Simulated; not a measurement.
# Magnetic state of CuSO4 (Chalcocyanite) from several starts, part 3 of 3

Wanted: the moments of CuSO4 (Chalcocyanite) and the energy of each order that was tried.

Plane-wave spin-polarised DFT; first run at PBEsol with U = 6 eV on Cu d; each input names its own settings.

So far, largest site moment (μB): step 2 (order 1, typed as ferro ++++) 0.722; step 4 (order 3, typed as antiferro ++−−) 0.704; step 5 (start 4: antiferro +−−+) 0.716; step 6 (order 5, typed as ferri +++−) 0.721; step 7 (run 6 (antiferro +−+−)) 0.709.

### Step 8. Start 7: ferro ++++

Level of this step: PBEsol with U = 6 eV on Cu d; plane-wave spin-polarised DFT, collinear, default PAW files, self-consistent single point.

An open shell under U can end in several orbital states, so this order is run again from the occupation matrices of the lowest run so far.

input.yaml

```yaml
crystal:
  lattice:
    - [8.409, 0.0, 0.0]
    - [0.0, 6.709, 0.0]
    - [0.0, 0.0, 4.833]
  atoms:
    - { symbol: Cu, position: [0.0, 0.0, 0.0], spin: 1.0 }
    - { symbol: Cu, position: [0.5, 0.0, 0.5], spin: 1.0 }
    - { symbol: Cu, position: [0.5, 0.5, 0.5], spin: 1.0 }
    - { symbol: Cu, position: [0.0, 0.5, 0.0], spin: 1.0 }
    - { symbol: S, position: [0.18363, 0.25, 0.44979] }
    - { symbol: S, position: [0.31637, 0.75, 0.94979] }
    - { symbol: S, position: [0.68363, 0.25, 0.05021] }
    - { symbol: S, position: [0.81637, 0.75, 0.55021] }
    - { symbol: O, position: [0.1293, 0.25, 0.7353] }
    - { symbol: O, position: [0.3707, 0.75, 0.2353] }
    - { symbol: O, position: [0.6293, 0.25, 0.7647] }
    - { symbol: O, position: [0.8707, 0.75, 0.2647] }
    - { symbol: O, position: [0.3646, 0.25, 0.4385] }
    - { symbol: O, position: [0.1354, 0.75, 0.9385] }
    - { symbol: O, position: [0.8646, 0.25, 0.0615] }
    - { symbol: O, position: [0.6354, 0.75, 0.5615] }
    - { symbol: O, position: [0.1328, 0.0674, 0.3083] }
    - { symbol: O, position: [0.3672, 0.9326, 0.8083] }
    - { symbol: O, position: [0.6328, 0.4326, 0.1917] }
    - { symbol: O, position: [0.8672, 0.5674, 0.6917] }
    - { symbol: O, position: [0.8672, 0.9326, 0.6917] }
    - { symbol: O, position: [0.6328, 0.0674, 0.1917] }
    - { symbol: O, position: [0.3672, 0.5674, 0.8083] }
    - { symbol: O, position: [0.1328, 0.4326, 0.3083] }
magnetization:
  spin_polarized: true
kpoints:
  mp_grid: { grid: [4, 4, 6] }
hamiltonian:
  xc: pbesol
  hubbard:
    occupation_matrices:
      a0_more:
        matrix:
          - [0.9951, 0.0027, 0.0007, -0.0009, -0.0013]
          - [0.0027, 0.9911, -0.0023, 0.0016, 0.0004]
          - [0.0007, -0.0023, 0.9951, -0.0001, -0.0009]
          - [-0.0009, 0.0016, -0.0001, 0.9964, -0.001]
          - [-0.0013, 0.0004, -0.0009, -0.001, 0.9942]
      a0_less:
        matrix:
          - [0.8436, 0.1862, 0.0677, -0.0839, -0.186]
          - [0.1862, 0.77, -0.0833, 0.1018, 0.223]
          - [0.0677, -0.0833, 0.966, 0.0364, 0.0807]
          - [-0.0839, 0.1018, 0.0364, 0.9516, -0.102]
          - [-0.186, 0.223, 0.0807, -0.102, 0.7705]
      a1_more:
        matrix:
          - [0.9951, -0.0027, -0.0007, -0.0009, -0.0013]
          - [-0.0027, 0.9911, -0.0023, -0.0016, -0.0004]
          - [-0.0007, -0.0023, 0.9951, 0.0001, 0.0009]
          - [-0.0009, -0.0016, 0.0001, 0.9964, -0.001]
          - [-0.0013, -0.0004, 0.0009, -0.001, 0.9942]
      a1_less:
        matrix:
          - [0.8436, -0.1862, -0.0677, -0.0839, -0.186]
          - [-0.1862, 0.77, -0.0833, -0.1018, -0.223]
          - [-0.0677, -0.0833, 0.966, -0.0364, -0.0807]
          - [-0.0839, -0.1018, -0.0364, 0.9516, -0.102]
          - [-0.186, -0.223, -0.0807, -0.102, 0.7705]
      a2_more:
        matrix:
          - [0.9951, -0.0027, 0.0007, -0.0009, 0.0013]
          - [-0.0027, 0.9911, 0.0023, -0.0016, 0.0004]
          - [0.0007, 0.0023, 0.9951, -0.0001, 0.0009]
          - [-0.0009, -0.0016, -0.0001, 0.9964, 0.001]
          - [0.0013, 0.0004, 0.0009, 0.001, 0.9942]
      a2_less:
        matrix:
          - [0.8436, -0.1862, 0.0677, -0.0839, 0.186]
          - [-0.1862, 0.7699, 0.0833, -0.1018, 0.223]
          - [0.0677, 0.0833, 0.966, 0.0364, -0.0807]
          - [-0.0839, -0.1018, 0.0364, 0.9516, 0.102]
          - [0.186, 0.223, -0.0807, 0.102, 0.7705]
      a3_more:
        matrix:
          - [0.9951, 0.0027, -0.0007, -0.0009, 0.0013]
          - [0.0027, 0.9911, 0.0023, 0.0016, -0.0004]
          - [-0.0007, 0.0023, 0.9951, 0.0001, -0.0009]
          - [-0.0009, 0.0016, 0.0001, 0.9964, 0.001]
          - [0.0013, -0.0004, -0.0009, 0.001, 0.9942]
      a3_less:
        matrix:
          - [0.8436, 0.1862, -0.0677, -0.0839, 0.186]
          - [0.1862, 0.7699, 0.0833, 0.1018, -0.223]
          - [-0.0677, 0.0833, 0.966, -0.0364, 0.0807]
          - [-0.0839, 0.1018, -0.0364, 0.9516, 0.102]
          - [0.186, -0.223, 0.0807, 0.102, 0.7705]
    sites:
      - { site: 0, l: d, u_eff: 6.0, starting_ns: [{ spin: up, occupation_matrix: a0_more }, { spin: down, occupation_matrix: a0_less }] }
      - { site: 1, l: d, u_eff: 6.0, starting_ns: [{ spin: up, occupation_matrix: a1_more }, { spin: down, occupation_matrix: a1_less }] }
      - { site: 2, l: d, u_eff: 6.0, starting_ns: [{ spin: up, occupation_matrix: a2_more }, { spin: down, occupation_matrix: a2_less }] }
      - { site: 3, l: d, u_eff: 6.0, starting_ns: [{ spin: up, occupation_matrix: a3_more }, { spin: down, occupation_matrix: a3_less }] }
    projectors: ortho-atomic
scf:
  occupations: { method: fermi_dirac, width: 0.1 }
  lower_state_search: "off"
checkpoint:
  write: ground.run
  compress: false
  write_wavefunctions: false
  write_every: 100000
```

Started as:

```
$ dft run input.yaml --threads 32 --pin off --max-ram 92160MiB --backend cuda --events-out ev --progress --plain --runs-dir out --max-vram 78GiB
```

Numbers of over 12 decimals in the logs are rounded to 6 here.

Log:

```text
[...]
Crystal: 24 atoms, lattice volume = 272.658 Å³
Basis set: ecut = 420 eV, 5315 PW (Γ)
Bands: 124, of which v1, the nominal top of the filled ones, is band 98 counted from 1 (97 counted from 0)
Symmetry: 4 space group operations
k-points: 40 of 96
[...]
Starting moments: Σ|m| = 4 μB on 4 of 24 sites
[...]
Free energy (F): -38850.452122 eV
[...]
Internal energy: -38850.449616 eV  (E = F + TS)
E sigma→0 (E₀):  -38850.450869 eV
Entropy (-TS):   -0.002506 eV (-0.104 meV/atom)
Fermi energy:    5.863357 eV
[...]
--- Specified on-site occupations, and those of the state reported ---
  electrons in the specified blocks: 37.0942 specified, 37.0546 found
[...]
Occupation matrices written to <dir>
[key lines of the parts left out:]
SCF converged after 18 iterations
Magnetization: 3.9982 μB (99.9991 up, 96.0009 down)
```

Elapsed: 4.1 s, on 1 × NVIDIA GB200 with 32 threads of Arm Neoverse V2, shared host; peak memory 1.5 GiB.

The run ends ferromagnetic, with moments up to 0.722 μB.

It ends on the same state as the earlier run of this order.

### Step 9. Energies of the orders

Lowest of the starts tried; no proof of the ground state. Ranking, by row:

| typed order | final state | order kept | energy over the lowest (meV an atom) | energy (meV a magnetic atom) | largest moment (μB) | net moment (μB a cell) | atoms |
| --- | --- | --- | --- | --- | --- | --- | --- |
| antiferro ++-- | antiferromagnetic | yes | 0 | 0 | 0.704 | 0 | 24 |
| antiferro +-+- | antiferromagnetic | yes | 1.189 | 7.136 | 0.709 | 0 | 24 |
| ferri +++- | ferrimagnetic | yes | 1.406 | 8.437 | 0.721 | 1.999 | 24 |
| antiferro +--+ | antiferromagnetic | yes | 1.481 | 8.887 | 0.716 | 0 | 24 |
| ferro ++++ | ferromagnetic | yes | 3 | 18 | 0.722 | 3.998 | 24 |

### Step 10. Do the couplings give these energies?

Couplings from a run on the lowest state (constrained moments), the nearest shells, then any above a tenth of the largest J:

| pair | distance (Å) | mean J (meV) | range within the shell (meV) |
| --- | --- | --- | --- |
| Cu–Cu | 3.35 | -2.41 | 0 |
| Cu–Cu | 4.83 | 0.0218 | 0 |
| Cu–Cu | 4.85 | -0.0700 | 0 |
| Cu–Cu | 5.88 | 0.0465 | 0 |
| Cu–Cu | 5.90 | -0.473 | 0.95 |
| Cu–Cu | 6.71 | 0.0374 | 0 |
| Cu–Cu | 8.27 | -0.00370 | 0.0054 |
| Cu–Cu | 8.28 | -0.00498 | 0.023 |

With E = −Σ J e·e over ordered pairs, summed pair by pair out to 9.67 Å, the orders cost (meV a magnetic atom):

| typed order | self-consistent | from the couplings |
| --- | --- | --- |
| antiferro ++-- | 0.0 | 0.0 |
| antiferro +-+- | 7.1 | 6.9 |
| ferri +++- | 8.4 | 8.1 |
| antiferro +--+ | 8.9 | 8.6 |
| ferro ++++ | 18.0 | 16.8 |

### Step 11. Results

| Item | Value |
| --- | --- |
| lowest state found | antiferromagnetic (typed antiferro ++−−) |
| largest site moment in that state | 0.704 μB |
| net moment a cell in that state | 0 μB |
| next state | antiferromagnetic, 7.14 meV a magnetic atom higher |

What this shows: Of the runs that finished, the antiferromagnetic state from the start «antiferro ++−−» lies lowest, with moments up to 0.704 μB, 7.1 meV a magnetic atom below the next, another antiferromagnetic state. The moments on Cu change by no more than 3 % between the orders, so they keep their size. The couplings rank the orders as the self-consistent runs do; the largest miss is 1.19 meV, on an order at 18.0 meV.

What this leaves open: Only 5 distinct end states were reached, which is no proof of the ground state: further patterns and wavevectors are not in the ranking. The cell is a database entry; whether it is the phase that this substance takes at low temperature was not checked, so the results belong to this structure alone. The program's own search for lower states was off in the run that this rests on.

[Logs and program files are shortened in this print: banners, set-up blocks, solver, clock and traceback lines can be left out without a mark of their own.]

[Logs are printed without paths, hosts, clocks, repeated set-up lines and the standing remarks that a program may print on its own settings, such as how far it seeks lower states.]

[Hosts, paths, dates, database ids (printed as entryN), source tags and the programs' standing remarks are cut or masked in the printed files.]

[Where a cell is said to come from a database of computed structures, the database is the Materials Project.]
